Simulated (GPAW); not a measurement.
**Sr2GaSbO6 (I4/m): changed settings of a GW run in GPAW**

A base run on Sr2GaSbO6 (I4/m), then changed inputs.

Calculated with GPAW 26.7.0; LDA and many-body steps on it, plane waves.

## Step 1: The structure

Symmetry: I4/m, No. 87, tetragonal system. Conventional cell: a = 5.595 Å, b = 5.595 Å, c = 8.106 Å, α = 90.00°, β = 90.00°, γ = 90.00°. Nearest to Sr lie 12 O at 2.61 to 3.07 Å. Nearest to Ga lie 6 O at 2.00 to 2.04 Å. Sb has 6 O at 2.01 Å nearest. Nearest to O lie 1 Ga at 2.00 Å and 1 Sb at 2.01 Å and 4 Sr at 2.61 to 3.07 Å. Nearest to O lie 1 Sb at 2.01 Å and 1 Ga at 2.04 Å and 4 Sr at 2.80 Å. Farther neighbours and most contacts between anions are not listed.

As a file:

```xyz
10
Lattice="-2.7973 2.7973 4.0530 2.7973 -2.7973 4.0530 2.7973 2.7973 -4.0530" Properties=species:S:1:pos:R:3 pbc="T T T"
Sr    0.0000    2.7973    2.0265
Sr    2.7973    0.0000    2.0265
Ga    0.0000    0.0000    0.0000
Sb    0.0000    0.0000    4.0530
O     1.1671    1.6333    4.0530
O     1.6333   -1.1671    4.0530
O     1.1640    3.9644    0.0000
O     1.6302    1.1640    0.0000
O     0.0000    0.0000    6.0625
O     0.0000    0.0000    2.0435
```

The cell and positions are those that the Materials Project relaxed with its own functionals (PBE, PBE+U or r2SCAN), kept fixed. Spin-orbit coupling is left out unless a step names it.

## Step 2: Base

This step: GPAW 26.7.0; G0W0 on LDA, plane waves, PAW.

Now the one-shot GW correction: screening in the RPA, then the self-energy of the levels asked for.

The input, run.py:

```python
import json
import numpy as np
from gpaw.mpi import world
from gpaw.response.g0w0 import G0W0

gw = G0W0('full.gpw',
    filename='gw',
    kpts=[0, 1],
    bands=(35, 39),
    ecut=39,
    nbands=70,
    integrate_gamma='WS',
    ppa=True)
gw.calculate()
res = {mode: {k: v for k, v in r.items() if k != 'sigma_eskwn'}
       for mode, r in gw.all_results.items()}

if world.rank == 0:
    with open('result.json', 'w') as f:
        json.dump(res, f, default=lambda x: x.tolist())
```

Command:

```sh
mpirun -n 4 gpaw python run.py
```

Numbers of over 12 decimals in the logs are rounded to 6 here.

What it wrote:

```text
Using integrator: PointIntegrator
FrequencyGridDescriptor(from 0.000+0.000j to 0.000+27.211j eV, 2 points)
Nonperiodic BCs:  [False False False]
Using integrator: PointIntegrator
FrequencyGridDescriptor(from 0.000+0.000j to 0.000+27.211j eV, 2 points)
Nonperiodic BCs:  [False False False]
  ___  _ _ _
 |   || | | |
 | | || | | |
 |__ ||_____|
 |___|

BZ k-points: Symmetries present (total): 2

  [... matrices ...]
64 k-points: 4 x 4 x 4 Monkhorst-Pack grid + [1/8,1/8,1/8]
36 k-points in the irreducible part of the Brillouin zone
       k-points in crystal coordinates                weights
   0:     0.00000000    0.00000000    0.00000000          1/64
   1:     0.00000000    0.00000000    0.25000000          2/64
   2:     0.00000000    0.00000000    0.50000000          1/64
   3:     0.00000000    0.25000000   -0.25000000          2/64
   4:     0.00000000    0.25000000    0.00000000          2/64
   5:     0.00000000    0.25000000    0.25000000          2/64
   6:     0.00000000    0.25000000    0.50000000          2/64
   7:     0.00000000    0.50000000    0.00000000          1/64
   8:     0.00000000    0.50000000    0.25000000          2/64
   9:     0.00000000    0.50000000    0.50000000          1/64
          ...
  35:     0.50000000    0.50000000    0.50000000          1/64

Distributing spins, k-points and bands (1 x 2 x 4) over 4 processes
Number of blocks: 1

Quasi particle states:
k-points (IBZ indices): [0, 1]
Band range: (35, 39)
  [... matrices ...]
Computational parameters:
Plane wave cut-off: 39 eV
Number of bands: 70
Coulomb cutoff: None
Broadening: 0.1 eV

fxc modes: GW
Kernel: RPA
Using Godby-Needs plasmon-pole approximation:
  Fitting energy: i*E0, E0 = 1.000 Hartree
Summing all q:

Calculating screened Coulomb potential
No Coulomb truncation
FrequencyGridDescriptor(from 0.000+0.000j to 0.000+27.211j eV, 2 points)
Removing empty qpoint cache files...

Calculating chi0 body with:
    Ground state adapter containing:
    Number of spins: 1
    Number of kpoints: 64
    Number of irreducible kpoints: 36
    Number of completely occupied states: 37
    Number of partially occupied states: 37
    Occupied states memory: 18.5 M / cpu

    Linear response parametrization:
    q_c: [0.0, 0.0, 0.0]
    Number of frequency points: 2
    Planewave cutoff: 39.0
    Number of bands: 70
    Number of planewaves: 65
    Broadening (eta): 1e-06
    comm.size: 4
    kncomm.size: 4
    blockcomm.size: 1

    Memory estimate of potentially large arrays:
        chi0_wGG: 0.128937 M / cpu
Integrating chi0 body.

Symmetries of q_c:
    Direct symmetries (Uq -> q): 2
    Indirect symmetries (TUq -> q): 0
In total 2 allowed symmetries.

  [... matrices ...]
36 groups of equivalent kpoints. 43.75% reduction.

Integral kind: response function
Integrating chi0 head and wings.

Symmetries of q_c:
    Direct symmetries (Uq -> q): 2
    Indirect symmetries (TUq -> q): 0
In total 2 allowed symmetries.

  [... matrices ...]
36 groups of equivalent kpoints. 43.75% reduction.

Integral kind: response function wings

Calculating chi0 body with:
    Ground state adapter containing:
    Number of spins: 1
    Number of kpoints: 64
    Number of irreducible kpoints: 36
    Number of completely occupied states: 37
    Number of partially occupied states: 37
    Occupied states memory: 18.5 M / cpu

    Linear response parametrization:
[... the further q-points ...]

Results:
f:      Occupation numbers
eps:     KS-eigenvalues [eV]
vxc:     KS vxc [eV]
exx:     Exact exchange [eV]
sigma:   Self-energies [eV]
dsigma:  Self-energy derivatives
Z:       Renormalization factors
qp:      QP-energies [eV]

k-point 0 (0): (0.000, 0.000, 0.000)                GW
band       f     eps     vxc     exx   sigma  dsigma       Z      qp
                                                                   GW
  35   1.000   5.724 -20.887 -26.233   5.095  -0.278   0.782   5.528
  36   1.000   5.724 -20.887 -26.233   5.095  -0.278   0.782   5.528
  37   0.000   6.900 -20.056 -17.013  -0.891  -0.209   0.827   8.680
  38   0.000  11.160 -12.118  -6.476  -2.938  -0.160   0.862  13.491

k-point 1 (1): (0.000, 0.000, 0.250)                GW
band       f     eps     vxc     exx   sigma  dsigma       Z      qp
                                                                   GW
  35   1.000   5.138 -20.315 -25.610   5.042  -0.286   0.778   4.941
  36   1.000   5.725 -20.890 -26.244   5.102  -0.279   0.782   5.528
  37   0.000   8.281 -20.495 -16.055  -1.712  -0.206   0.829  10.544
  38   0.000  11.968 -13.656  -7.889  -2.925  -0.170   0.855  14.399
```

Elapsed: 4.1 min, on 4 MPI ranks of Intel Xeon Platinum 8488C (Sapphire Rapids), shared host; peak memory 4 GiB.

Numbers from this step:

```yaml
g0w0_gap_on_the_points_computed: 3.152 eV
least_direct_g0w0_gap_on_the_computed_points: 3.152 eV
z_at_the_valence_top: 0.7822
z_at_the_conduction_bottom: 0.8274
starting_gap_on_the_mesh: 1.175 eV
k_of_the_valence_top: 0, 0, 0
k_of_the_conduction_bottom: 0, 0, 0
```

The gap on the mesh goes from 1.17 eV to 3.15 eV, a correction of +1.98 eV.

## Step 3: No empty band in the sums

Changes to run.py since step 2:

```diff
@@ -9,4 +9,4 @@
     bands=(35, 39),
-    ecut=39,
-    nbands=70,
+    ecut=52,
+    nbands=37,
     integrate_gamma='WS',
```

Command:

```sh
mpirun -n 4 gpaw python run.py
```

What it wrote:

```text
Using integrator: PointIntegrator
FrequencyGridDescriptor(from 0.000+0.000j to 0.000+27.211j eV, 2 points)
Nonperiodic BCs:  [False False False]
Using integrator: PointIntegrator
FrequencyGridDescriptor(from 0.000+0.000j to 0.000+27.211j eV, 2 points)
Nonperiodic BCs:  [False False False]
  ___  _ _ _
 |   || | | |
 | | || | | |
 |__ ||_____|
 |___|

BZ k-points: Symmetries present (total): 2

  [... matrices ...]
64 k-points: 4 x 4 x 4 Monkhorst-Pack grid + [1/8,1/8,1/8]
36 k-points in the irreducible part of the Brillouin zone
       k-points in crystal coordinates                weights
   0:     0.00000000    0.00000000    0.00000000          1/64
   1:     0.00000000    0.00000000    0.25000000          2/64
   2:     0.00000000    0.00000000    0.50000000          1/64
[...]
9:     0.00000000    0.50000000    0.50000000          1/64
          ...
  35:     0.50000000    0.50000000    0.50000000          1/64

Distributing spins, k-points and bands (1 x 2 x 4) over 4 processes
Number of blocks: 1

Quasi particle states:
k-points (IBZ indices): [0, 1]
Band range: (35, 39)
  [... matrices ...]
Computational parameters:
Plane wave cut-off: 52 eV
Number of bands: 37
Coulomb cutoff: None
Broadening: 0.1 eV

fxc modes: GW
Kernel: RPA
Using Godby-Needs plasmon-pole approximation:
  Fitting energy: i*E0, E0 = 1.000 Hartree
Summing all q:

Calculating screened Coulomb potential
No Coulomb truncation
FrequencyGridDescriptor(from 0.000+0.000j to 0.000+27.211j eV, 2 points)
Removing empty qpoint cache files...

Calculating chi0 body with:
    Ground state adapter containing:
    Number of spins: 1
    Number of kpoints: 64
    Number of irreducible kpoints: 36
    Number of completely occupied states: 37
    Number of partially occupied states: 37
[...]
Planewave cutoff: 52.0
    Number of bands: 37
    Number of planewaves: 113
    Broadening (eta): 1e-06
    comm.size: 4
    kncomm.size: 4
    blockcomm.size: 1

    Memory estimate of potentially large arrays:
        chi0_wGG: 0.389679 M / cpu
Integrating chi0 body.

Symmetries of q_c:
    Direct symmetries (Uq -> q): 2
    Indirect symmetries (TUq -> q): 0
In total 2 allowed symmetries.

  [... matrices ...]
36 groups of equivalent kpoints. 43.75% reduction.

Integral kind: response function
Integrating chi0 head and wings.

Symmetries of q_c:
    Direct symmetries (Uq -> q): 2
    Indirect symmetries (TUq -> q): 0
In total 2 allowed symmetries.

  [... matrices ...]
36 groups of equivalent kpoints. 43.75% reduction.

Integral kind: response function wings

Calculating chi0 body with:
    Ground state adapter containing:
    Number of spins: 1
    Number of kpoints: 64
    Number of irreducible kpoints: 36
    Number of completely occupied states: 37
    Number of partially occupied states: 37
    Occupied states memory: 18.5 M / cpu

    Linear response parametrization:
    q_c: [0.0, 0.0, 0.25]
[... the further q-points ...]

Results:
f:      Occupation numbers
eps:     KS-eigenvalues [eV]
vxc:     KS vxc [eV]
exx:     Exact exchange [eV]
sigma:   Self-energies [eV]
dsigma:  Self-energy derivatives
Z:       Renormalization factors
qp:      QP-energies [eV]

k-point 0 (0): (0.000, 0.000, 0.000)                GW
band       f     eps     vxc     exx   sigma  dsigma       Z      qp
                                                                   GW
  35   1.000   5.724 -20.887 -26.233     nan     nan     nan     nan
  36   1.000   5.724 -20.887 -26.233     nan     nan     nan     nan
  37   0.000   6.900 -20.056 -17.013     nan     nan     nan     nan
[...]
k-point 1 (1): (0.000, 0.000, 0.250)                GW
band       f     eps     vxc     exx   sigma  dsigma       Z      qp
                                                                   GW
[...]
37   0.000   8.281 -20.495 -16.055     nan     nan     nan     nan
  38   0.000  11.968 -13.656  -7.889     nan     nan     nan     nan
```

The job ended after 74 s (4 MPI ranks; peak memory 4 GiB).

The run ended normally, though the input holds a fault or crude settings.

The fault put into this input: no empty band in the sums.

## Step 4: The runs together

Times are wall times on 4 MPI ranks of Intel Xeon Platinum 8488C (Sapphire Rapids), shared host, good to a factor of about two.

```
 run   mesh  bands  screening cutoff (eV)  DFT gap (eV)  gap on the mesh (eV)  direct (eV)     time
base  4×4×4     70                     39         1.175                 3.152        3.152  4.1 min
```

## Step 5: Outcome

| Quantity | Value |
| --- | --- |
| base | 3.152 eV |
| known limits | not at the basis limit; no spin-orbit coupling |

Bands and cutoff are finite, so the gap is not at the basis limit. The miss can reach some tenths of an eV and take either sign; the mesh is an error of its own. These stock PAW sets were not made for GW; the filled d or f shell of Ga lies in the frozen core, which bears on start and correction. In the G0W0 run levels were corrected at 2 k points alone, so a gap called «on the mesh» is the least over those, and an edge elsewhere would be missed. Mesh or cutoff lie under what a gap needs, so these runs test behaviour and cost; their gaps are not to be quoted. The many-body steps are scalar-relativistic: spin-orbit coupling is not in them.

[Paths, hosts, dates, memory and timing lines, banners, echoed tables and standing remarks are left out of the program output.]

[Logs are printed without paths, hosts, clocks, repeated set-up lines and the standing remarks that a program may print on its own settings, such as how far it seeks lower states.]

[Runs of the session that timed out or met a known fault of the program may be left out.]

[Hosts, paths, dates, database ids (printed as entryN), source tags and the programs' standing remarks are cut or masked in the printed files.]
